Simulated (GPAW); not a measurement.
## GaAs (P6_3mc): changed settings of a GW run in GPAW

Aim: change inputs of a GW run on GaAs (P6_3mc) and see what moves.

Calculated with GPAW 26.7.0; LDA and many-body steps on it, plane waves.

## Step 1: The starting structure

The structure is hexagonal, space group P6_3mc (No. 186). The conventional cell has a = 3.994 Å, b = 3.994 Å, c = 6.586 Å, α = 90.00°, β = 90.00°, γ = 120.00°. Ga has 4 As at 2.45 to 2.46 Å nearest. Nearest to As lie 4 Ga at 2.45 to 2.46 Å. Farther neighbours are not listed.

Structure file:

```xyz
4
Lattice="3.9936 0.0000 0.0000 -1.9968 3.4586 0.0000 0.0000 0.0000 6.5861" Properties=species:S:1:pos:R:3 pbc="T T T"
Ga    0.0000    2.3057    6.5861
Ga    1.9968    1.1529    3.2931
As    0.0000    2.3057    2.4633
As    1.9968    1.1529    5.7564
```

The cell and positions are those that the Materials Project relaxed with its own functionals (PBE, PBE+U or r2SCAN), kept fixed. This is not the form that GaAs usually takes at ambient conditions.

## Step 2: Base

This step: GPAW 26.7.0; G0W0 on LDA, plane waves, PAW.

Now the one-shot GW correction: screening in the RPA, then the self-energy of the levels asked for.

run.py reads:

```python
import json
import numpy as np
from gpaw.mpi import world
from gpaw.response.g0w0 import G0W0

gw = G0W0('full.gpw',
    filename='gw',
    kpts=[0],
    bands=(6, 10),
    ecut=60,
    nbands=96,
    integrate_gamma='WS',
    ppa=True)
gw.calculate()
res = {mode: {k: v for k, v in r.items() if k != 'sigma_eskwn'}
       for mode, r in gw.all_results.items()}

if world.rank == 0:
    with open('result.json', 'w') as f:
        json.dump(res, f, default=lambda x: x.tolist())
```

Command:

```console
> mpirun -n 4 gpaw python run.py
```

Numbers of over 12 decimals in the logs are rounded to 6 here.

Output:

```text
Using integrator: PointIntegrator
FrequencyGridDescriptor(from 0.000+0.000j to 0.000+27.211j eV, 2 points)
Nonperiodic BCs:  [False False False]
Using integrator: PointIntegrator
FrequencyGridDescriptor(from 0.000+0.000j to 0.000+27.211j eV, 2 points)
Nonperiodic BCs:  [False False False]
  ___  _ _ _
 |   || | | |
 | | || | | |
 |__ ||_____|
 |___|

BZ k-points: Symmetries present (total): 6

  [... matrices ...]
18 k-points: 3 x 3 x 2 Monkhorst-Pack grid + [0.000000,0.000000,1/4]
6 k-points in the irreducible part of the Brillouin zone
       k-points in crystal coordinates                weights
   0:     0.00000000    0.00000000    0.00000000          1/18
   1:     0.00000000    0.00000000    0.50000000          1/18
   2:     0.33333333    0.00000000    0.00000000          6/18
   3:     0.33333333    0.00000000    0.50000000          6/18
   4:     0.33333333    0.33333333    0.00000000          2/18
   5:     0.33333333    0.33333333    0.50000000          2/18

Distributing spins, k-points and bands (1 x 1 x 4) over 4 processes
Number of blocks: 1

Quasi particle states:
k-points (IBZ indices): [0]
Band range: (6, 10)
  [... matrices ...]
Computational parameters:
Plane wave cut-off: 60 eV
Number of bands: 96
Coulomb cutoff: None
Broadening: 0.1 eV

fxc modes: GW
Kernel: RPA
Using Godby-Needs plasmon-pole approximation:
  Fitting energy: i*E0, E0 = 1.000 Hartree
Summing all q:

Calculating screened Coulomb potential
No Coulomb truncation
FrequencyGridDescriptor(from 0.000+0.000j to 0.000+27.211j eV, 2 points)
Removing empty qpoint cache files...

Calculating chi0 body with:
    Ground state adapter containing:
    Number of spins: 1
    Number of kpoints: 18
    Number of irreducible kpoints: 6
    Number of completely occupied states: 8
    Number of partially occupied states: 8
    Occupied states memory: 1.708984375 M / cpu

    Linear response parametrization:
    q_c: [0.0, 0.0, 0.0]
    Number of frequency points: 2
    Planewave cutoff: 60.0
    Number of bands: 96
    Number of planewaves: 99
    Broadening (eta): 1e-06
    comm.size: 4
    kncomm.size: 4
    blockcomm.size: 1

    Memory estimate of potentially large arrays:
        chi0_wGG: 0.299103 M / cpu
Integrating chi0 body.

Symmetries of q_c:
    Direct symmetries (Uq -> q): 6
    Indirect symmetries (TUq -> q): 6
In total 12 allowed symmetries.

  [... matrices ...]
6 groups of equivalent kpoints. 66.666667% reduction.

Integral kind: response function
Integrating chi0 head and wings.

Symmetries of q_c:
    Direct symmetries (Uq -> q): 6
    Indirect symmetries (TUq -> q): 6
In total 12 allowed symmetries.

  [... matrices ...]
6 groups of equivalent kpoints. 66.666667% reduction.

Integral kind: response function wings

Calculating chi0 body with:
    Ground state adapter containing:
    Number of spins: 1
    Number of kpoints: 18
    Number of irreducible kpoints: 6
    Number of completely occupied states: 8
    Number of partially occupied states: 8
    Occupied states memory: 1.708984375 M / cpu

[... the further q-points ...]

Results:
f:      Occupation numbers
eps:     KS-eigenvalues [eV]
vxc:     KS vxc [eV]
exx:     Exact exchange [eV]
sigma:   Self-energies [eV]
dsigma:  Self-energy derivatives
Z:       Renormalization factors
qp:      QP-energies [eV]

k-point 0 (0): (0.000, 0.000, 0.000)                GW
band       f     eps     vxc     exx   sigma  dsigma       Z      qp
                                                                   GW
   6   1.000   4.644 -15.253 -16.772   1.710  -0.268   0.789   4.795
   7   1.000   4.644 -15.253 -16.772   1.710  -0.268   0.789   4.795
   8   0.000   4.956 -16.677 -11.890  -3.123  -0.257   0.795   6.279
   9   0.000   5.239 -13.847  -9.165  -3.495  -0.256   0.796   6.184
```

The job ended after 15 s (4 MPI ranks of Intel Xeon Platinum 8259CL at 2.50GHz (Skylake/Cascade Lake), shared host; peak memory 1.1 GiB; 58 s of CPU time).

This step gave:

```yaml
g0w0_gap_on_the_points_computed: 1.389 eV
least_direct_g0w0_gap_on_the_computed_points: 1.389 eV
z_at_the_valence_top: 0.7887
z_at_the_conduction_bottom: 0.7960
starting_gap_on_the_mesh: 0.3115 eV
k_of_the_valence_top: 0, 0, 0
k_of_the_conduction_bottom: 0, 0, 0
```

The gap on the mesh goes from 0.31 eV to 1.39 eV, a correction of +1.08 eV.

## Step 3: Low response cutoff

run.py, as its differences from that of step 2:

```diff
@@ -9,4 +9,4 @@
     bands=(6, 10),
-    ecut=60,
-    nbands=96,
+    ecut=20,
+    nbands=147,
     integrate_gamma='WS',
```

Command:

```console
> mpirun -n 4 gpaw python run.py
```

Output:

```text
Using integrator: PointIntegrator
FrequencyGridDescriptor(from 0.000+0.000j to 0.000+27.211j eV, 2 points)
Nonperiodic BCs:  [False False False]
Using integrator: PointIntegrator
FrequencyGridDescriptor(from 0.000+0.000j to 0.000+27.211j eV, 2 points)
Nonperiodic BCs:  [False False False]
  ___  _ _ _
 |   || | | |
 | | || | | |
 |__ ||_____|
 |___|

BZ k-points: Symmetries present (total): 6

  [... matrices ...]
18 k-points: 3 x 3 x 2 Monkhorst-Pack grid + [0.000000,0.000000,1/4]
6 k-points in the irreducible part of the Brillouin zone
       k-points in crystal coordinates                weights
   0:     0.00000000    0.00000000    0.00000000          1/18
   1:     0.00000000    0.00000000    0.50000000          1/18
   2:     0.33333333    0.00000000    0.00000000          6/18
   3:     0.33333333    0.00000000    0.50000000          6/18
   4:     0.33333333    0.33333333    0.00000000          2/18
   5:     0.33333333    0.33333333    0.50000000          2/18

Distributing spins, k-points and bands (1 x 1 x 4) over 4 processes
Number of blocks: 1

Quasi particle states:
k-points (IBZ indices): [0]
Band range: (6, 10)
  [... matrices ...]
Computational parameters:
Plane wave cut-off: 20 eV
Number of bands: 147
Coulomb cutoff: None
Broadening: 0.1 eV

fxc modes: GW
Kernel: RPA
Using Godby-Needs plasmon-pole approximation:
  Fitting energy: i*E0, E0 = 1.000 Hartree
Summing all q:

Calculating screened Coulomb potential
No Coulomb truncation
FrequencyGridDescriptor(from 0.000+0.000j to 0.000+27.211j eV, 2 points)
Removing empty qpoint cache files...

Calculating chi0 body with:
    Ground state adapter containing:
    Number of spins: 1
    Number of kpoints: 18
    Number of irreducible kpoints: 6
    Number of completely occupied states: 8
    Number of partially occupied states: 8
    Occupied states memory: 1.708984375 M / cpu

    Linear response parametrization:
    q_c: [0.0, 0.0, 0.0]
    Number of frequency points: 2
    Planewave cutoff: 20.0
    Number of bands: 147
    Number of planewaves: 23
    Broadening (eta): 1e-06
    comm.size: 4
    kncomm.size: 4
    blockcomm.size: 1

    Memory estimate of potentially large arrays:
        chi0_wGG: 0.016144 M / cpu
Integrating chi0 body.

Symmetries of q_c:
    Direct symmetries (Uq -> q): 6
    Indirect symmetries (TUq -> q): 6
In total 12 allowed symmetries.

  [... matrices ...]
6 groups of equivalent kpoints. 66.666667% reduction.

Integral kind: response function
Integrating chi0 head and wings.

Symmetries of q_c:
    Direct symmetries (Uq -> q): 6
    Indirect symmetries (TUq -> q): 6
In total 12 allowed symmetries.

  [... matrices ...]
6 groups of equivalent kpoints. 66.666667% reduction.

Integral kind: response function wings

Calculating chi0 body with:
    Ground state adapter containing:
    Number of spins: 1
    Number of kpoints: 18
    Number of irreducible kpoints: 6
    Number of completely occupied states: 8
    Number of partially occupied states: 8
    Occupied states memory: 1.708984375 M / cpu

[... the further q-points ...]

Results:
f:      Occupation numbers
eps:     KS-eigenvalues [eV]
vxc:     KS vxc [eV]
exx:     Exact exchange [eV]
sigma:   Self-energies [eV]
dsigma:  Self-energy derivatives
Z:       Renormalization factors
qp:      QP-energies [eV]

k-point 0 (0): (0.000, 0.000, 0.000)                GW
band       f     eps     vxc     exx   sigma  dsigma       Z      qp
                                                                   GW
   6   1.000   4.644 -15.253 -16.772   2.086  -0.246   0.802   5.100
   7   1.000   4.644 -15.253 -16.772   2.086  -0.246   0.802   5.100
   8   0.000   4.956 -16.677 -11.890  -3.024  -0.236   0.809   6.382
   9   0.000   5.239 -13.847  -9.165  -3.394  -0.241   0.806   6.277
```

Run time: 17 s. Hardware: 4 MPI ranks; peak memory 1.3 GiB; 67 s of CPU time.

This step gave:

- G0W0 gap on the points computed: 1.177 eV
- least direct G0W0 gap on the computed points: 1.177 eV
- Z at the valence top: 0.8024
- Z at the conduction bottom: 0.8060
- starting gap on the mesh: 0.3115 eV
- k of the valence top: 0, 0, 0
- k of the conduction bottom: 0, 0, 0

## Step 4: Correction for sheets without truncation

run.py, as its differences from that of step 3:

```diff
@@ -9,6 +9,7 @@
     bands=(6, 10),
-    ecut=20,
+    ecut=80,
     nbands=147,
-    integrate_gamma='WS',
-    ppa=True)
+    integrate_gamma='sphere',
+    ppa=True,
+    q0_correction=True)
 gw.calculate()
```

Command:

```console
> mpirun -n 4 gpaw python run.py
```

Output:

```text
Using integrator: PointIntegrator
FrequencyGridDescriptor(from 0.000+0.000j to 0.000+27.211j eV, 2 points)
Nonperiodic BCs:  [False False False]
Using integrator: PointIntegrator
FrequencyGridDescriptor(from 0.000+0.000j to 0.000+27.211j eV, 2 points)
Nonperiodic BCs:  [False False False]

--- the script ended with ---
AssertionError
```

It took 15 s on 4 MPI ranks; peak memory 0.58 GiB.

The run stopped with an error after 15 s.

The fault put into this input: correction for sheets without truncation.

## Step 5: The runs together

Times are wall times on 4 MPI ranks of Intel Xeon Platinum 8259CL at 2.50GHz (Skylake/Cascade Lake), shared host, good to a factor of about two.

| run | mesh | bands | screening cutoff (eV) | DFT gap (eV) | gap on the mesh (eV) | direct (eV) | time |
| --- | --- | --- | --- | --- | --- | --- | --- |
| base | 3×3×2 | 96 | 60 | 0.312 | 1.389 | 1.389 | 15 s |
| low response cutoff | 3×3×2 | 147 | 20 | 0.312 | 1.177 | 1.177 | 17 s |

## Step 6: Outcome

- base: 1.389 eV
- low response cutoff: 1.177 eV
- known limits: not at the basis limit; no spin-orbit coupling; coarse k mesh

Low response cutoff: −0.212 eV against base (keys changed: ecut_chi and nbands; the shift is their joint effect). Bands and cutoff are finite, so the gap is not at the basis limit. The miss can reach some tenths of an eV and take either sign; the mesh is an error of its own. These stock PAW sets were not made for GW; the filled d or f shell of As and Ga lies in the frozen core, which bears on start and correction. In the G0W0 runs levels were corrected at 1 k point alone, so a gap called «on the mesh» is the least over those, and an edge elsewhere would be missed. The 3×3×2 mesh is coarse for this cell, which bears on the long-range parts of exchange and screening. The many-body steps are scalar-relativistic: spin-orbit coupling is not in them.

[Paths, hosts, dates, memory and timing lines, banners, echoed tables and standing remarks are left out of the program output.]

[Logs are printed without paths, hosts, clocks, repeated set-up lines and the standing remarks that a program may print on its own settings, such as how far it seeks lower states.]

[Runs of the session that timed out or met a known fault of the program may be left out.]

[Hosts, paths, dates, database ids (printed as entryN), source tags and the programs' standing remarks are cut or masked in the printed files.]
